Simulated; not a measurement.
# V_N (+2) in a 54-atom cell of GaN (F-43m), part 2 of 2

One charge state (+2) of a vacancy in GaN (F-43m), run in a cell of 54 host atoms with 1 N taken out.

Plane-wave PAW DFT, r2SCAN and PBEsol; relaxation and single points of a defect supercell at fixed charge in a uniform background.

So far: The starting structure; Geometry, r2SCAN.

### 3. Single point on the relaxed structure

Level of this step: plane-wave PAW DFT, r2SCAN; single point of a charged defect supercell on the structure relaxed with r2SCAN; PAW set soft_1.

This run also reports how far each state near the gap is spread, and the spin density at the nuclei.

Input file qp2_M1.point/input.yaml:

```yaml
crystal:
  checkpoint: "../qp2_M1.relax.run"
  host: checkpoint
total_charge: 2
basis:
  ecutwfc: 500
  xc_grid: 2
hamiltonian:
  xc: r2scan
  pseudopotentials: { kind: paw, paw: { folder: soft_1 } }
kpoints:
  mp_grid: { grid: [2, 2, 2], shift: [0.5, 0.5, 0.5] }
magnetization:
  spin_polarized: true
  initial_magnetization: 1
  spin_locking: { lock_magnetization: hard }
scf:
  occupations: { method: fixed }
  max_iter: 60
output:
  forces: true
  eigenvalues: true
  charged_corrections:
    epsilon: 6.0
    static_epsilon: 10.56
    defect_position: [0.416667, 0.416667, 0.416667]
  eigenstates: { localisation: true }
  populations: true
  efg: {}
checkpoint:
  read: "../qp2_M1.relax.run"
  write: "../qp2_M1.point.run"
  compress: false
  write_wavefunctions: false
  write_every: 100000
```

On the command line:

```sh
> dft run input.yaml --threads 4 --pin off --max-ram 15073MiB --backend cpu --events-out ev --progress --plain --runs-dir out
```

Numbers of over 12 decimals in the logs are rounded to 6 here.

What it wrote:

```text
[...]
crystal.checkpoint: the structure is that of <dir>, a `relax` run, at its step 6: its result, under r2scan at a charge of 2 e; 53 atoms read, 0 with a starting moment; crystal.structure_sha256 for this input is
[...]
Crystal: 53 atoms, lattice volume = 614.353 Å³
Basis set: ecut = 500 eV, 15593 PW (Γ), exchange–correlation on 144×144×144 points (8 copies of the dense FFT grid, shifted against one another)
Bands: 293, of which v1, the nominal top of the filled ones, is band 240 counted from 1 (239 counted from 0)
Symmetry: 1 space group operations
[...]
k-points: 4 of 8 (time reversal used)
[...]
Stability of the state it starts from, as read at its close in the collinear treatment: not read, because the mixer in use, unlike msr1, does not test its closes by its own steps (another_mixer); its run was given moments
Starting moments: Σ|m| = 1 μB on 53 of 53 sites; this step starts from the density that it was given
[...]
SCF iter   1: F=—  HF=-112394.715488 eV  |F-HF|=—  |Δ(HF+E_count)|=         —  Δρ=6.88e-7 (↑6.79e-7 ↓6.88e-7)  dr2=1.02e-8  dr2_τ=3.11e-11  dr2_m=5.20e-12  M=1.000 μB ∫|m|=1.077 μB  β_m=1.20  ethr=1.54e-11  ⟨swp⟩=3.5  Hψ=5776  notcnv=0
[...]
SCF iter   2: F=-112394.715488 eV  HF=-112394.715488 eV  |F-HF|=1.86e-8  |Δ(HF+E_count)|=   1.97e-8  Δρ=5.66e-7 (↑5.66e-7 ↓5.66e-7)  dr2=6.62e-9  dr2_τ=1.79e-11  dr2_m=6.08e-13  M=1.000 μB ∫|m|=1.077 μB  ethr=2.14e-12  ⟨swp⟩=2.5  Hψ=4296  notcnv=0
SCF 1 converged in 2 iterations: F = -112394.715488 eV  dr2 = 6.62e-9
[...]
this state was not tested for a lower state beside it, because the mixer in use, unlike msr1, does not test its closes by its own steps (another_mixer; see scf.mixing.algorithm and scf.lower_state_search)
SCF converged after 2 iterations
Magnetization: 1.0000 μB (240.0000 up, 239.0000 down)
Absolute magnetization: 1.0816 μB (∫|ρ↑−ρ↓|, with the PAW one-centre terms)
[...]
Per-site moments (μB) at R_I (Å): [(1.3008358564700458e-5, 0.802138), (0.0013488, 0.801190), (0.00232308, 0.801234), [... 50 left out ...]
Free energy (F): -112394.715488 eV
[...]
Internal energy: -112394.715488 eV  (E = F + TS)
E sigma→0 (E₀):  -112394.715488 eV
Fermi energy:    9.527167 (↑ 9.527167, ↓ 9.180973) eV
[...]
--- Forces (eV/Å), atoms counted from 1 ---
  atom   1  Ga    -0.00209744    -0.00061513     0.00227121
  atom   2  N      0.00101069    -0.00055529    -0.00185660
  [... 7 atoms left out ...]
  atom  10  N      0.00098432     0.00014867     0.00087757
  [... 11 atoms left out ...]
  atom  22  N      0.00024737    -0.00027548     0.00327002
  [... 1 atom left out ...]
  atom  24  N     -0.00195464    -0.00143708     0.00294474
  [... 1 atom left out ...]
  atom  26  N      0.00136991     0.00339531     0.00002623
  atom  27  Ga     0.00450252    -0.00329636    -0.00042598
  atom  28  Ga     0.00466999    -0.00261523    -0.00350417
  [... 3 atoms left out ...]
  atom  32  Ga    -0.00176090    -0.00036953    -0.00587055
  [... 6 atoms left out ...]
  atom  39  N      0.00191536    -0.00332380     0.00245153
  [... 3 atoms left out ...]
  atom  43  N      0.00341217     0.00202101    -0.00390269
  atom  44  Ga    -0.00531978     0.00408657     0.00694013
  [... 9 atoms left out ...]
  max |Σ_I F_I| component: 3.95e-3 eV/Å
--- PAW observables at the nuclei: V_zz in 10²¹ V/m², potentials from the cell's mean, atoms counted from 1 ---
  [... 18 lines on atoms farther from the defect left out ...]
  atom  10  N  V_zz =    +1.446276   η = 0.6864   by run symmetry: allowed
            electrostatic potential = -517.461421 V   contact ρ = 1412.565368 e/Å³   contact ρ_s (e/Å³): all electrons +0.081705, valence +0.116183
  [... 22 lines on atoms farther from the defect left out ...]
  atom  22  N  V_zz =    +1.442080   η = 0.6903   by run symmetry: allowed
[...]
atom  24  N  V_zz =    +1.393343   η = 0.6682   by run symmetry: allowed
[...]
atom  26  N  V_zz =    +1.443086   η = 0.6890   by run symmetry: allowed
[...]
atom  27  Ga V_zz =   +20.831864   η = 0.0012   by run symmetry: allowed
[...]
atom  28  Ga V_zz =   +21.040193   η = 0.0045   by run symmetry: allowed
[...]
atom  32  Ga V_zz =   +21.090729   η = 0.0041   by run symmetry: allowed
[...]
atom  39  N  V_zz =    +1.398393   η = 0.6595   by run symmetry: allowed
[...]
atom  43  N  V_zz =    +1.399502   η = 0.6577   by run symmetry: allowed
[...]
atom  44  Ga V_zz =   +20.969290   η = 0.0049   by run symmetry: allowed
[...]
--- Charged-cell corrections in eV (Makov–Payne, q = +2.000 e, ε = 6.000 of the electrons, 10.560 with the ions) ---
[...]
E_corr1          = +1.630788  (monopole, q²α_M/2εL)
  F Makov-Payne    = n/a  (the rows are of the electrons' constant alone; dft place-levels tells what screens the charge)
[...]
--- Band table (eV; the first three rows and the last of 8) ---
[...]
[... further k-points left out ...]
--- Löwdin populations: 53 sites ---
  site symbol       q [e]    m [muB]
     0     Ga     12.1365    -0.0002
     1      N      5.7859     0.0017
  [... 7 atoms left out ...]
     9      N      5.7731     0.0314
  [... 11 atoms left out ...]
    21      N      5.7732     0.0315
  [... 1 atom left out ...]
    23      N      5.7735     0.0327
  [... 1 atom left out ...]
    25      N      5.7732     0.0314
    26     Ga     12.2131     0.1471
    27     Ga     12.2104     0.1413
  [... 3 atoms left out ...]
    31     Ga     12.2097     0.1405
  [... 6 atoms left out ...]
    38      N      5.7735     0.0328
  [... 3 atoms left out ...]
    42      N      5.7735     0.0328
    43     Ga     12.2112     0.1425
  [... 9 atoms left out ...]
  spilling = 0.001606 (of n_electrons = 479.000000)
```

The job ended after 76 s (4 threads of Intel Xeon 6975P-C (Granite Rapids), shared host; peak memory 4.6 GiB; 4.6 min of CPU time).

States next to the filling edge at the first k-point, on the run's own zero (eigenstates.tsv). The participation number counts the atoms that a state is spread over, of 53; bands count from 0.

| spin | band | energy (eV) | occupation | participation | largest share on | share |
| --- | --- | --- | --- | --- | --- | --- |
| down | 233 | 8.506 | 1.00 | 24.9 | N53 | 0.09 |
| down | 234 | 8.518 | 1.00 | 32.2 | N18 | 0.05 |
| down | 235 | 8.716 | 1.00 | 33.4 | N18 | 0.05 |
| down | 236 | 8.717 | 1.00 | 33.4 | N41 | 0.05 |
| down | 237 | 9.181 | 1.00 | 28.2 | N14 | 0.06 |
| down | 238 | 9.181 | 1.00 | 28.2 | N47 | 0.06 |
| down | 239 | 9.943 | 0.00 | 12.7 | Ga44 | 0.13 |
| down | 240 | 12.321 | 0.00 | 47.0 | Ga27 | 0.06 |
| down | 241 | 13.038 | 0.00 | 13.4 | Ga27 | 0.23 |
| down | 242 | 13.380 | 0.00 | 10.0 | Ga44 | 0.25 |
| down | 243 | 13.381 | 0.00 | 10.0 | Ga32 | 0.22 |
| up | 234 | 8.498 | 1.00 | 31.4 | N18 | 0.05 |
| up | 235 | 8.700 | 1.00 | 33.0 | N18 | 0.05 |
| up | 236 | 8.700 | 1.00 | 33.0 | N41 | 0.05 |
| up | 237 | 9.091 | 1.00 | 16.5 | Ga44 | 0.11 |
| up | 238 | 9.169 | 1.00 | 27.8 | N14 | 0.06 |
| up | 239 | 9.170 | 1.00 | 27.8 | N47 | 0.06 |
| up | 240 | 12.195 | 0.00 | 39.0 | Ga27 | 0.09 |
| up | 241 | 12.808 | 0.00 | 14.2 | Ga27 | 0.22 |
| up | 242 | 13.077 | 0.00 | 8.9 | Ga44 | 0.26 |
| up | 243 | 13.079 | 0.00 | 8.8 | Ga32 | 0.25 |
| up | 244 | 13.974 | 0.00 | 44.3 | Ga32 | 0.05 |

Under r2SCAN at the first k-point of a 2×2×2 shifted mesh, the highest filled state is spin down, spread over 28 of 53 atoms, and the lowest empty one, 0.76 eV above it, is spin down, spread over 13 of 53 atoms.

Löwdin populations of the atoms near the centre, and their excess over far atoms of the same element, which can also hold differences between inequivalent host sites (the log counts sites from 0):

| atom | distance from the centre (Å) | electrons | excess |
| --- | --- | --- | --- |
| Ga27 | 2.13 | 12.213 | 0.075 |
| Ga44 | 2.14 | 12.211 | 0.073 |
| Ga28 | 2.14 | 12.210 | 0.073 |
| Ga32 | 2.14 | 12.210 | 0.072 |
| N10 | 3.17 | 5.773 | -0.015 |
| N26 | 3.17 | 5.773 | -0.015 |
| N22 | 3.17 | 5.773 | -0.015 |
| N39 | 3.18 | 5.773 | -0.014 |

The atoms' spheres hold 0.38 of the 1 μB, none over 0.03 μB.

Isotropic hyperfine couplings from the contact spin densities (Fermi contact term with core polarisation, no dipolar part), the largest:

| atom | isotope | distance from the centre (Å) | contact spin density (e/Å³) | A (MHz) |
| --- | --- | --- | --- | --- |
| Ga27 | 69Ga | 2.13 | 0.414 | 66.0 |
| Ga44 | 69Ga | 2.14 | 0.271 | 43.2 |
| Ga28 | 69Ga | 2.14 | 0.260 | 41.4 |
| Ga32 | 69Ga | 2.14 | 0.253 | 40.3 |
| Ga9 | 69Ga | 4.90 | 0.186 | 29.6 |
| Ga25 | 69Ga | 4.90 | 0.185 | 29.5 |
| Ga21 | 69Ga | 4.90 | 0.185 | 29.4 |
| Ga7 | 69Ga | 4.90 | 0.134 | 21.4 |
| Ga3 | 69Ga | 4.90 | 0.134 | 21.3 |
| Ga19 | 69Ga | 4.90 | 0.133 | 21.3 |

### 4. Single point on the relaxed structure, PBEsol

PBEsol on the same structure is run to see how far the result rests on the functional, though not on the errors that semilocal functionals share.

Input file qp2_M1.pbesol/input.yaml:

```yaml
crystal:
  checkpoint: "../qp2_M1.relax.run"
  host: checkpoint
total_charge: 2
basis:
  ecutwfc: 420
  xc_grid: 2
hamiltonian:
  xc: pbesol
  pseudopotentials: { kind: paw, paw: { folder: soft_1 }, xc_functional: pbe }
kpoints:
  mp_grid: { grid: [2, 2, 2], shift: [0.5, 0.5, 0.5] }
magnetization:
  spin_polarized: true
  initial_magnetization: 1
  spin_locking: { lock_magnetization: hard }
scf:
  occupations: { method: fermi_dirac, width: 0.01 }
  max_iter: 60
output:
  forces: true
  eigenvalues: true
  charged_corrections:
    epsilon: 6.0
    static_epsilon: 10.56
    defect_position: [0.416667, 0.416667, 0.416667]
checkpoint:
  write: "../qp2_M1.pbesol.run"
  compress: false
  write_wavefunctions: false
  write_every: 100000
```

What it wrote:

```text
[...]
Crystal: 53 atoms, lattice volume = 614.353 Å³
Basis set: ecut = 420 eV, 12039 PW (Γ), exchange–correlation on 128×128×128 points (8 copies of the dense FFT grid, shifted against one another)
Bands: 293, of which v1, the nominal top of the filled ones, is band 240 counted from 1 (239 counted from 0)
Symmetry: 1 space group operations
[...]
k-points: 4 of 8 (time reversal used)
[...]
Starting moments: Σ|m| = 1 μB on 53 of 53 sites
[...]
SCF iter   1: F=—  HF=-110974.762638 eV  |F-HF|=—  |Δ(HF+E_count)|=         —  Δρ=5.86e-2 (↑5.59e-2 ↓5.86e-2)  dr2=6.33e1  dr2_m=5.22e-2  M=1.000 μB ∫|m|=1.034 μB  β_m=0.30  ethr=3.10e-3  ⟨swp⟩=5.0  Hψ=7410  notcnv=0  defer=64
[...]
atom   2  N     -0.00551301    -0.00708267    -0.00824406
  [... 7 atoms left out ...]
  atom  10  N      0.03928444    -0.01483290    -0.01411678
  [... 11 atoms left out ...]
  atom  22  N     -0.01468956     0.03840170    -0.01186028
  [... 1 atom left out ...]
  atom  24  N     -0.04066408     0.01513199    -0.01256722
  [... 1 atom left out ...]
  atom  26  N     -0.01365501    -0.01178349     0.03857464
  atom  27  Ga     0.03542416     0.02794475     0.03071290
  atom  28  Ga    -0.02553528    -0.03254380     0.02502571
  [... 3 atoms left out ...]
  atom  32  Ga    -0.03165254     0.02798644    -0.03561526
  [... 6 atoms left out ...]
  atom  39  N     -0.01328459     0.01311944    -0.03627086
  [... 3 atoms left out ...]
  atom  43  N     -0.01190189    -0.03655631     0.01262359
  atom  44  Ga     0.02326293    -0.02612421    -0.02337722
  [... 9 atoms left out ...]
  max |Σ_I F_I| component: 1.61e-6 eV/Å
[...]
E_corr1          = +1.630788  (monopole, q²α_M/2εL)
[...]
--- Band table (eV; the first three rows and the last of 8) ---
[...]
[... further k-points left out ...]
[key lines of the parts left out:]
SCF converged after 11 iterations
Magnetization: 1.0000 μB (240.0000 up, 239.0000 down)
Free energy (F): -110955.731747 eV
Fermi energy:    9.760995 (↑ 10.822305, ↓ 9.548994) eV
```

The job ended after 79 s (4 threads; peak memory 3.7 GiB; 4.7 min of CPU time).

In the SCF lines HF is the Harris–Foulkes energy and dr2 the Hartree energy of the density residual, in eV; the loop may stop once dr2 is under the threshold and the program's other checks hold. Hψ counts applications of the Hamiltonian.

Under PBEsol at a 2×2×2 shifted mesh the largest force component on this structure is 0.04 eV/Å. Filled and empty levels lie 0.05 eV apart, against 0.42 eV under r2SCAN at the same k-points.

The atoms' spheres hold 0.36 of the 1 μB, none over 0.03 μB.

From the caveats of place-levels on the r2SCAN run of this state at a 2×2×2 shifted mesh, each cut to its opening words:

- charge +2 (1 μB): it parts from the run at its places by a charge that spreads by about 1.3 Å along one vector (1.3 Å or more is wide), by its potential at epsilon 6, taken for [...]
- charge +2 (1 μB): its alignment with the host at atomic sites is doubtful: the mean over the far sites moves by -0.2751 eV from their farther parts to their nearer, more than [...]
- charge +2 (1 μB): flagged: stability check not made

### 5. What came out

```
charge                                                                 : +2
total moment                                                           : 1.00 μB, locked in the input
energy gained in the first finished relaxation of this state as set up : 1.96 eV, from the randomly displaced start
largest displacement from the ideal sites (r2SCAN)                     : 0.19 Å
atoms nearest to the centre (r2SCAN)                                   : Ga 2.13, Ga 2.14, Ga 2.14, Ga 2.14, N 3.17, N 3.17, N 3.17, N 3.18, N 3.18, N 3.18, N 3.18, N 3.18, N 3.18, N 3.18 Å
highest filled state at the first k-point                              : spin down, spread over 28 of 53 atoms
lowest empty state at the first k-point                                : 0.76 eV above it, spin down, spread over 13 of 53 atoms
largest contact hyperfine coupling                                     : 66 MHz (69Ga, Ga27)
```

At charge +2 the cell relaxes by 1.96 eV from its start (a figure that depends in part on that start) in its first finished relaxation; after the last one (r2SCAN) atoms stand up to 0.19 Å from the ideal sites; at the first k-point the highest filled state is spread over 28 of 53 atoms and the lowest empty one lies 0.76 eV above it. place-levels (r2SCAN) holds charge +2 at 1 μB, and puts (+3/+2) at -0.33 eV and (+2/+1) at -0.21 eV above the valence top, with a gap of 2.17 eV. The energy fell by 1.956 eV from the randomly displaced start; against the sites as typed, Ga32 ends farthest off, by 0.19 Å, once the mean shift is taken out. Against a neutral run at the same places, place-levels reads the difference in charge as narrow (1.35 Å where it is widest against the cell, wide from 1.35 Å); the carrier so read can be that of either run. Keep in mind: r2SCAN makes the gap too small and tends to spread out bound carriers.

[Logs are printed without paths, hosts, clocks, repeated set-up lines and the standing remarks that a program may print on its own settings, such as how far it seeks lower states.]

[Hosts, paths, dates, database ids (printed as entryN), source tags and the programs' standing remarks are cut or masked in the printed files.]

[A defect's name tells the site on which it was built; relaxed atoms can leave that site.]

[For some hosts the program warned that the k-mesh of the response run may be too coarse for force constants and the static dielectric constant; such warnings are not shown here.]
